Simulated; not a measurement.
# Cost against accuracy in the optics of SiC (Moissanite)

Aim: to see which settings the spectrum of SiC (Moissanite) depends on, and what each costs.

Program: an electronic-structure code. Level of theory: DFT, PBE, plane-wave PAW, default files, scalar-relativistic, independent-particle optical response without local fields. Results are calculated unless marked as measured.

This is a report of a sequence of runs, with most program output left out.

### 1. The starting structure

It takes space group P6_3mc (No. 186, hexagonal). Conventional cell: a = 3.076 Å, b = 3.076 Å, c = 5.048 Å, α = 90.00°, β = 90.00°, γ = 120.00°. Nearest to Si lie 4 C at 1.87 to 1.94 Å. Nearest to C lie 4 Si at 1.87 to 1.94 Å. Farther neighbours are not listed.

### 2. Spectrum

The spectrum is a sum over vertical transitions between filled and empty bands at the fixed density, so many empty bands are needed.

input.yaml

```yaml
crystal:
  lattice:
    - [3.076, 0.0, 0.0]
    - [-1.538, 2.663894142, 0.0]
    - [0.0, 0.0, 5.048]
  atoms:
    - { symbol: Si, position: [0.6666666667, 0.3333333333, 0.5] }
    - { symbol: Si, position: [0.3333333333, 0.6666666667, 0.0] }
    - { symbol: C, position: [0.6666666667, 0.3333333333, 0.885] }
    - { symbol: C, position: [0.3333333333, 0.6666666667, 0.385] }
kpoints:
  mp_grid: { grid: [9, 9, 5] }
scf:
  occupations: { method: fixed }
hamiltonian:
  xc: pbe
  pseudopotentials: { kind: paw }
output:
  optics:
    e_range: [0, 14]
    de: 0.05
    sigma: 0.1
    nscf_kmesh: { grid: [9, 9, 5] }
    bands: { spectra_wanted_up_to: 14 }
```

Command:

```sh
$ dft run input.yaml --threads 4 --pin off --max-ram 8192MiB --backend cpu --events-out ev --progress --plain --runs-dir out
```

Elapsed: 17 s, on 4 threads of Arm Neoverse V1, shared host; peak memory 0.56 GiB; 65 s of CPU time.

This step gave:

```
electronic dielectric constant ε∞, mean over x, y and z (by symmetry where fewer were run) : 7.293
absorption onset, first axis (α over 10⁴ cm⁻¹, or the direct gap if that lies higher)      : 4.678 eV
main peak of Im epsilon, first axis                                                        : 6.504 eV
least direct gap on the mesh                                                               : 4.115 eV
bands summed                                                                               : 25
spectra valid up to                                                                        : 18.45 eV
program's estimate of the k-sum error in Im epsilon                                        : 0.09 %
electrons in the f-sum                                                                     : 13.07
```

The Im ε has structure finer than the step of the table below, so its rows give means over 0.5 eV, whole bins alone (the curve runs from 0 to 14 eV). Peaks (eV: height): E ∥ x or y 6.50: 21.8; E ∥ z 6.50: 22.0, 7.35: 19.3.

Im ε against photon energy; means over each step:

| photon energy (eV) | E ∥ x or y | E ∥ z |
| --- | --- | --- |
| 4.0 | 5.6e-5 | 2.5e-5 |
| 4.5 | 0.0562 | 0.271 |
| 5.0 | 1.51 | 7.47 |
| 5.5 | 4.38 | 11.1 |
| 6.0 | 14.4 | 16.2 |
| 6.5 | 21.3 | 20.1 |
| 7.0 | 18.0 | 14.4 |
| 7.5 | 12.4 | 17.1 |
| 8.0 | 12.9 | 11.8 |
| 8.5 | 11.8 | 9.54 |
| 9.0 | 10.0 | 8.94 |
| 9.5 | 7.89 | 6.17 |
| 10.0 | 6.04 | 5.05 |
| 10.5 | 4.73 | 4.34 |
| 11.0 | 3.84 | 3.66 |
| 11.5 | 3.38 | 3.16 |
| 12.0 | 2.90 | 2.72 |
| 12.5 | 2.42 | 2.34 |
| 13.0 | 2.05 | 1.94 |
| 13.5 | 1.72 | 1.62 |

### 3. Scissors of 0.4 eV

A scissors shift moves all empty bands up rigidly, as a cheap stand-in for the quasiparticle correction.

input.yaml, as its differences from that of step 2:

```diff
@@ -22,2 +22,3 @@
     sigma: 0.1
+    scissors: 0.4
     nscf_kmesh: { grid: [9, 9, 5] }
```

Wall time 17 s (4 threads); peak memory 0.55 GiB; 66 s of CPU time.

This step gave:

| Property | Result |
| --- | --- |
| electronic dielectric constant ε∞, mean over x, y and z (by symmetry where fewer were run) | 6.971 |
| absorption onset, first axis (α over 10⁴ cm⁻¹, or the direct gap if that lies higher) | 5.072 eV |
| main peak of Im epsilon, first axis | 6.904 eV |
| least direct gap on the mesh | 4.515 eV |
| bands summed | 24 |
| spectra valid up to | 18.59 eV |
| electrons in the f-sum | 12.96 |

The runs together, line E ∥ x or y. Im ε, E ∥ x or y against photon energy; read off at these points:

| photon energy (eV) | base run | scissors of 0.4 eV |
| --- | --- | --- |
| 4.00 | 0 | 0 |
| 4.50 | 0.0113 | 2.8e-5 |
| 5.00 | 1.45 | 0.0407 |
| 5.50 | 4.20 | 1.95 |
| 6.00 | 14.8 | 5.01 |
| 6.50 | 21.8 | 16.4 |
| 6.90 | 19.8 | 21.8 |
| 7.00 | 19.3 | 21.4 |
| 7.50 | 12.2 | 16.9 |
| 8.00 | 13.3 | 12.6 |
| 8.50 | 11.7 | 13.2 |
| 9.00 | 9.97 | 11.0 |
| 9.50 | 7.81 | 9.78 |
| 10.00 | 6.00 | 7.35 |
| 10.50 | 4.70 | 5.70 |
| 11.00 | 3.83 | 4.44 |
| 11.50 | 3.39 | 3.71 |
| 12.00 | 2.90 | 3.28 |
| 12.50 | 2.41 | 2.79 |
| 13.00 | 2.04 | 2.36 |
| 13.50 | 1.72 | 1.97 |
| 14.00 | 1.42 | 1.66 |

ε∞ goes from 7.29 to 6.97, the least direct gap goes from 4.12 to 4.52 eV, the onset goes from 4.68 to 5.07 eV and the main peak goes from 6.50 to 6.90 eV, at about the same cost.

### 4. Scissors of 0.8 eV

The gap is opened by hand; the transitions move up and the static response falls.

input.yaml, as its differences from that of step 3:

```diff
@@ -22,3 +22,3 @@
     sigma: 0.1
-    scissors: 0.4
+    scissors: 0.8
     nscf_kmesh: { grid: [9, 9, 5] }
```

It took 17 s on 4 threads; peak memory 0.55 GiB.

Read-outs, printed or worked out from the files:

```
electronic dielectric constant ε∞, mean over x, y and z (by symmetry where fewer were run) : 6.683
absorption onset, first axis (α over 10⁴ cm⁻¹, or the direct gap if that lies higher)      : 5.467 eV
main peak of Im epsilon, first axis                                                        : 7.304 eV
least direct gap on the mesh                                                               : 4.915 eV
spectra valid up to                                                                        : 18.99 eV
```

The runs together, line E ∥ x or y. The Im ε, E ∥ x or y by photon energy; read off at these points:

| photon energy (eV) | base run | scissors of 0.8 eV |
| --- | --- | --- |
| 4.00 | 0 | 0 |
| 4.50 | 0.0113 | 0 |
| 5.00 | 1.45 | 2.1e-4 |
| 5.50 | 4.20 | 0.198 |
| 6.00 | 14.8 | 2.49 |
| 6.50 | 21.8 | 6.04 |
| 7.00 | 19.3 | 19.5 |
| 7.30 | 12.4 | 21.8 |
| 7.50 | 12.2 | 20.8 |
| 8.00 | 13.3 | 14.0 |
| 8.50 | 11.7 | 12.7 |
| 9.00 | 9.97 | 13.0 |
| 9.50 | 7.81 | 10.8 |
| 10.00 | 6.00 | 9.54 |
| 10.50 | 4.70 | 7.00 |
| 11.00 | 3.83 | 5.46 |
| 11.50 | 3.39 | 4.24 |
| 12.00 | 2.90 | 3.61 |
| 12.50 | 2.41 | 3.19 |
| 13.00 | 2.04 | 2.68 |
| 13.50 | 1.72 | 2.30 |
| 14.00 | 1.42 | 1.91 |

ε∞ goes from 7.29 to 6.68, the least direct gap goes from 4.12 to 4.92 eV, the onset goes from 4.68 to 5.47 eV and the main peak goes from 6.50 to 7.30 eV, at about the same cost.

### 5. Scissors of 1.2 eV

input.yaml, as its differences from that of step 4:

```diff
@@ -22,3 +22,3 @@
     sigma: 0.1
-    scissors: 0.8
+    scissors: 1.2
     nscf_kmesh: { grid: [9, 9, 5] }
```

Run time: 17 s. Hardware: 4 threads; peak memory 0.55 GiB; 67 s of CPU time.

Read-outs, printed or worked out from the files:

* electronic dielectric constant ε∞, mean over x, y and z (by symmetry where fewer were run): 6.422
* absorption onset, first axis (α over 10⁴ cm⁻¹, or the direct gap if that lies higher): 5.863 eV
* main peak of Im epsilon, first axis: 7.704 eV
* least direct gap on the mesh: 5.315 eV
* spectra valid up to: 19.39 eV

The runs together, line E ∥ x or y. Table of Im ε, E ∥ x or y by photon energy; read off at these points:

| photon energy (eV) | base run | scissors of 1.2 eV |
| --- | --- | --- |
| 4.00 | 0 | 0 |
| 4.50 | 0.0113 | 0 |
| 5.00 | 1.45 | 0 |
| 5.50 | 4.20 | 9.9e-4 |
| 6.00 | 14.8 | 0.599 |
| 6.50 | 21.8 | 3.01 |
| 7.00 | 19.3 | 8.48 |
| 7.50 | 12.2 | 21.3 |
| 7.70 | 12.7 | 21.8 |
| 8.00 | 13.3 | 20.1 |
| 8.50 | 11.7 | 12.4 |
| 9.00 | 9.97 | 12.3 |
| 9.50 | 7.81 | 13.1 |
| 10.00 | 6.00 | 10.6 |
| 10.50 | 4.70 | 8.98 |
| 11.00 | 3.83 | 6.70 |
| 11.50 | 3.39 | 5.25 |
| 12.00 | 2.90 | 4.09 |
| 12.50 | 2.41 | 3.54 |
| 13.00 | 2.04 | 3.12 |
| 13.50 | 1.72 | 2.57 |
| 14.00 | 1.42 | 2.22 |

ε∞ goes from 7.29 to 6.42, the least direct gap goes from 4.12 to 5.32 eV, the onset goes from 4.68 to 5.86 eV and the main peak goes from 6.50 to 7.70 eV, at about the same cost.

### 6. Scissors of 1.6 eV

input.yaml, as its differences from that of step 5:

```diff
@@ -22,3 +22,3 @@
     sigma: 0.1
-    scissors: 1.2
+    scissors: 1.6
     nscf_kmesh: { grid: [9, 9, 5] }
```

Wall time 16 s (4 threads); peak memory 0.55 GiB.

Read-outs, printed or worked out from the files:

| Item | Value |
| --- | --- |
| electronic dielectric constant ε∞, mean over x, y and z (by symmetry where fewer were run) | 6.185 |
| absorption onset, first axis (α over 10⁴ cm⁻¹, or the direct gap if that lies higher) | 6.259 eV |
| main peak of Im epsilon, first axis | 8.104 eV |
| least direct gap on the mesh | 5.715 eV |
| bands summed | 23 |
| spectra valid up to | 18.57 eV |
| electrons in the f-sum | 12.85 |

The runs together, line E ∥ x or y. Table of Im ε, E ∥ x or y by photon energy; read off at these points:

| photon energy (eV) | base run | scissors of 1.6 eV |
| --- | --- | --- |
| 4.00 | 0 | 0 |
| 4.50 | 0.0113 | 0 |
| 5.00 | 1.45 | 0 |
| 5.50 | 4.20 | 0 |
| 6.00 | 14.8 | 0.00361 |
| 6.50 | 21.8 | 1.05 |
| 7.00 | 19.3 | 3.55 |
| 7.50 | 12.2 | 12.6 |
| 8.00 | 13.3 | 21.5 |
| 8.10 | 13.2 | 21.8 |
| 8.50 | 11.7 | 19.8 |
| 9.00 | 9.97 | 11.8 |
| 9.50 | 7.81 | 12.6 |
| 10.00 | 6.00 | 12.5 |
| 10.50 | 4.70 | 10.2 |
| 11.00 | 3.83 | 8.30 |
| 11.50 | 3.39 | 6.35 |
| 12.00 | 2.90 | 5.00 |
| 12.50 | 2.41 | 3.96 |
| 13.00 | 2.04 | 3.49 |
| 13.50 | 1.72 | 3.02 |
| 14.00 | 1.42 | 2.47 |

ε∞ goes from 7.29 to 6.19, the least direct gap goes from 4.12 to 5.72 eV, the onset goes from 4.68 to 6.26 eV and the main peak goes from 6.50 to 8.10 eV, at about the same cost.

### 7. Scissors of 2 eV

input.yaml, as its differences from that of step 6:

```diff
@@ -22,3 +22,3 @@
     sigma: 0.1
-    scissors: 1.6
+    scissors: 2.0
     nscf_kmesh: { grid: [9, 9, 5] }
```

Wall time 16 s (4 threads); peak memory 0.55 GiB; 63 s of CPU time.

This step gave:

| Property | Result |
| --- | --- |
| electronic dielectric constant ε∞, mean over x, y and z (by symmetry where fewer were run) | 5.969 |
| absorption onset, first axis (α over 10⁴ cm⁻¹, or the direct gap if that lies higher) | 6.656 eV |
| main peak of Im epsilon, first axis | 8.504 eV |
| least direct gap on the mesh | 6.115 eV |
| spectra valid up to | 18.97 eV |

The runs together, line E ∥ x or y. Table of Im ε, E ∥ x or y by photon energy; read off at these points:

| photon energy (eV) | base run | scissors of 2 eV |
| --- | --- | --- |
| 4.0 | 0 | 0 |
| 4.5 | 0.0113 | 0 |
| 5.0 | 1.45 | 0 |
| 5.5 | 4.20 | 0 |
| 6.0 | 14.8 | 0 |
| 6.5 | 21.8 | 0.0113 |
| 7.0 | 19.3 | 1.45 |
| 7.5 | 12.2 | 4.20 |
| 8.0 | 13.3 | 14.8 |
| 8.5 | 11.7 | 21.8 |
| 9.0 | 9.97 | 19.3 |
| 9.5 | 7.81 | 12.2 |
| 10.0 | 6.00 | 13.3 |
| 10.5 | 4.70 | 11.7 |
| 11.0 | 3.83 | 9.97 |
| 11.5 | 3.39 | 7.81 |
| 12.0 | 2.90 | 6.00 |
| 12.5 | 2.41 | 4.70 |
| 13.0 | 2.04 | 3.83 |
| 13.5 | 1.72 | 3.39 |
| 14.0 | 1.42 | 2.90 |

ε∞ goes from 7.29 to 5.97, the least direct gap goes from 4.12 to 6.12 eV, the onset goes from 4.68 to 6.66 eV and the main peak goes from 6.50 to 8.50 eV, at about the same cost.

### 8. The ladder

Times are for 4 threads of Arm Neoverse V1, shared host. The series side by side:

| no. | run | electronic dielectric constant ε∞, mean over x, y and z (by symmetry where fewer were run) | least direct gap on the mesh (eV) | absorption onset, first axis (α over 10⁴ cm⁻¹, or the direct gap if that lies higher) (eV) | main peak of Im epsilon, first axis (eV) | time | memory (GiB) |
| --- | --- | --- | --- | --- | --- | --- | --- |
| 1 | spectrum | 7.293 | 4.115 | 4.678 | 6.504 | 17 s | 0.56 |
| 2 | scissors of 0.4 eV | 6.971 | 4.515 | 5.072 | 6.904 | 17 s | 0.55 |
| 3 | scissors of 0.8 eV | 6.683 | 4.915 | 5.467 | 7.304 | 17 s | 0.55 |
| 4 | scissors of 1.2 eV | 6.422 | 5.315 | 5.863 | 7.704 | 17 s | 0.55 |
| 5 | scissors of 1.6 eV | 6.185 | 5.715 | 6.259 | 8.104 | 16 s | 0.55 |
| 6 | scissors of 2 eV | 5.969 | 6.115 | 6.656 | 8.504 | 16 s | 0.55 |

### 9. What came out

* electronic dielectric constant ε∞, mean over x, y and z (by symmetry where fewer were run) (independent particles): 7.29
* absorption onset, first axis (α over 10⁴ cm⁻¹, or the direct gap if that lies higher): 4.68 eV
* main peak of Im epsilon, first axis: 6.50 eV

**Reading.** ε∞ moves most in “scissors of 2 eV” (-18 %), “scissors of 1.6 eV” (-15 %) and “scissors of 1.2 eV” (-12 %). The absorption coefficient passes 10⁴ cm⁻¹ only at 4.68 eV, 0.56 eV above the least direct gap: the lowest transitions are weak or forbidden for this polarisation, or few states take part. Across the runs of step 8 the electronic dielectric constant ε∞, mean over x, y and z (by symmetry where fewer were run) runs from 5.97 (scissors of 2 eV) to 7.29 (spectrum). Excitons and phonon-assisted transitions are missing, and so are local fields; PBE gaps are as a rule too small, which pulls the onset down and ε∞ up. In the base run ε includes the program's bounded estimate of what the bands above those summed add.

[Logs are printed without paths, hosts, clocks, repeated set-up lines and the standing remarks that a program may print on its own settings, such as how far it seeks lower states.]

[Hosts, paths, dates, database ids (printed as entryN), source tags and the programs' standing remarks are cut or masked in the printed files.]
